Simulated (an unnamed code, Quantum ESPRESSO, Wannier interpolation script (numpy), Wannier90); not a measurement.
## Spin Hall response of TlBi2

Aim: the intrinsic spin Hall conductivity of TlBi2 and its change with filling.

Method: PBE, plane waves, spinors with spin–orbit coupling; Wannier interpolation on the unnamed code's states.

Most raw output is cut from this account.

### 1. Set-up

It takes space group P6/mmm (No. 191, hexagonal). Conventional cell: a = 5.709 Å, b = 5.709 Å, c = 3.394 Å, α = 90.00°, β = 90.00°, γ = 120.00°. Nearest to Tl lie 2 Tl at 3.39 Å and 12 Bi at 3.71 Å. Nearest to Bi lie 5 Bi at 3.30 to 3.39 Å and 6 Tl at 3.71 Å. Farther neighbours are not listed.

The cell is taken from the Materials Project. The cell comes from a database of computed structures and need not be a phase that has been made.

### 2. The state with spin–orbit coupling

A spin Hall current needs spin–orbit coupling here, so the states are spinors from the start. The run fixes the density and the energy scale for the windows of the Wannier step. A path through the zone is solved too, as a test for the model.

input.yaml reads:

```yaml
crystal:
  lattice:
    - [5.7086645028, 0.0, 0.0]
    - [-2.8543322514, 4.9438484811, 0.0]
    - [0.0, 0.0, 3.39375558]
  atoms:
    - { symbol: Tl, position: [0.0, 0.0, 0.0] }
    - { symbol: Bi, position: [0.66666667, 0.33333333, 0.5] }
    - { symbol: Bi, position: [0.33333333, 0.66666667, 0.5] }
kpoints:
  mp_grid: { grid: [4, 4, 6] }
  band_path:
    path:
      - [0.0, 0.0, 0.0]
      - [0.5, 0.0, 0.0]
      - [0.3333333333, 0.3333333333, 0.0]
      - [0.0, 0.0, 0.0]
      - [0.0, 0.0, 0.5]
      - [0.5, 0.0, 0.5]
    npoints: 15
scf:
  occupations: { method: fermi_dirac, width: 0.05 }
  n_extra_bands: 13
  max_iter: 120
hamiltonian:
  xc: pbe
  pseudopotentials: { kind: nc_fr }
magnetization:
  noncollinear: true
  spin_orbit: true
basis:
  ecutwfc: 720.0
output:
  write_bands: true
  eigenvalues: true
checkpoint:
  write: ck
```

Command:

```bash
dft run input.yaml --threads 4 --pin off --max-ram 9216MiB --backend cpu --events-out ev --progress --plain --runs-dir out
```

The job ended after 27 s (4 threads of Arm Neoverse V2, shared host; peak memory 1.3 GiB; 1.8 min of CPU time).

This step gave:

| Property | Result |
| --- | --- |
| Fermi energy | 10.67 eV |

The run, held to time reversal, converged; its Fermi energy lies at 10.67 eV on this program's zero.

The cutoff lies under the one recommended for these potentials, to save time; total energies need not be converged at it.

### 3. Wannier functions

The dense sums are done on a tight-binding model made from this coarse mesh. The frozen window covers the Fermi energy, where the model has to be best; the outer window reaches high to give the trial orbitals states to project on.

Trial orbitals: Tl 6s, Tl 6p, Tl 5d, Bi 6s, Bi 6p and Bi 5d (54 spinor functions). The windows are counted from the Fermi energy of the run before: outer to 12.8 eV above it, frozen to 2.2 eV.

input.yaml, the sections that differ from step 2:

```yaml
kpoints:
  mp_grid: { grid: [4, 4, 6] }
checkpoint:
  read: ck
  post_process_only: true
output:
  wannier:
    kmesh: [3, 3, 4]
    projections:
      - { species: Tl, l: s, shell: 6 }
      - { species: Tl, l: p, shell: 6 }
      - { species: Tl, l: d, shell: 5 }
      - { species: Bi, l: s, shell: 6 }
      - { species: Bi, l: p, shell: 6 }
      - { species: Bi, l: d, shell: 5 }
    seedname: w
    disentanglement:
      window: [-14.51, 23.43]
      frozen_window: [-14.51, 12.85]
      conv_tol: 1.0e-07
      mix: 1.0
    minimise: true
    conv_tol: 1.0e-05
    max_iter: 1500
    write_tb: true
# crystal, scf, hamiltonian, magnetization, basis: as in step 2
```

Run time: 45 s. Hardware: 4 threads; peak memory 1.1 GiB; 2.8 min of CPU time.

This step gave:

| Item | Value |
| --- | --- |
| gauge-invariant spread | 48.80 Å² |
| total spread | 61.83 Å² |
| line searches of the spread | 85 |
| subspace iterations | 14 |
| mean miss of frozen states between mesh points | 0.009588 eV |

### 4. Berry-phase sums

Now the model is summed over the zone. Several meshes show the convergence; the finer ones use the symmetry of the state to skip equivalent points.

A script picks the subspace from the projections, lowers the spread by a short descent, and takes spin and orbital operators from the orthonormalised projections. Pairs of states closer than 0.02 eV are damped in the spin and orbital sums (the key broadening serves the optics alone). Meshes are rounded to multiples of the Wannier mesh, and the results are averaged over the point group, which imposes its zeros and equalities. The tops of the windows are set anew from the energies on the Wannier mesh. 

berry.in reads:

```
seed = w
model = projections
fermi_energy = 10.67305
temperature = 300
threads = 4
electrons = 43
meshes = 15 15 20  36 36 48  51 51 68
reduce_mesh = true
outer_window = -14.51 21.80
frozen_window = -14.51 13.10
subspace_iterations = 15
spread_steps = 150
start = atomic
broadening = 0.1
bands_file = bands.tsv
path = 0 0 0  0.5 -0 0  0.33333333 0.33333333 0  0 0 0  0 0 0.5  0.5 -0 0.5
check_window = 1.5
```

Command:

```bash
python berry.py berry.in
```

Wall time 59 s (4 threads); peak memory 0.48 GiB; 2.8 min of CPU time.

The model misses the run's bands near the Fermi energy by more than 50 meV r.m.s. or 400 meV, so its sums are not taken as properties.

This step gave:

| Item | Value |
| --- | --- |
| least singular value of the projections | 0.3958 |
| miss along the path near the Fermi energy, r.m.s. | 0.06625 eV |
| miss along the path near the Fermi energy, largest | 0.2879 eV |

### 5. Summary of results

| Property | Result |
| --- | --- |
| Hall conductivities | none obtained |

In words: No Hall value is taken from this chain: the model missed its limits, as told above.

[Logs and program files are shortened in this print: banners, set-up blocks, solver, clock and traceback lines can be left out without a mark of their own.]

[Logs are printed without paths, hosts, clocks, repeated set-up lines and the standing remarks that a program may print on its own settings, such as how far it seeks lower states.]

[Hosts, paths, dates, database ids (printed as entryN), source tags and the programs' standing remarks are cut or masked in the printed files.]

[Where a cell is said to come from a database of computed structures, the database is the Materials Project.]

[Lattice constants of own cells that a recipe calls measured were typed without a cited source.]

[This study's Quantum ESPRESSO runs used version 7.5.]
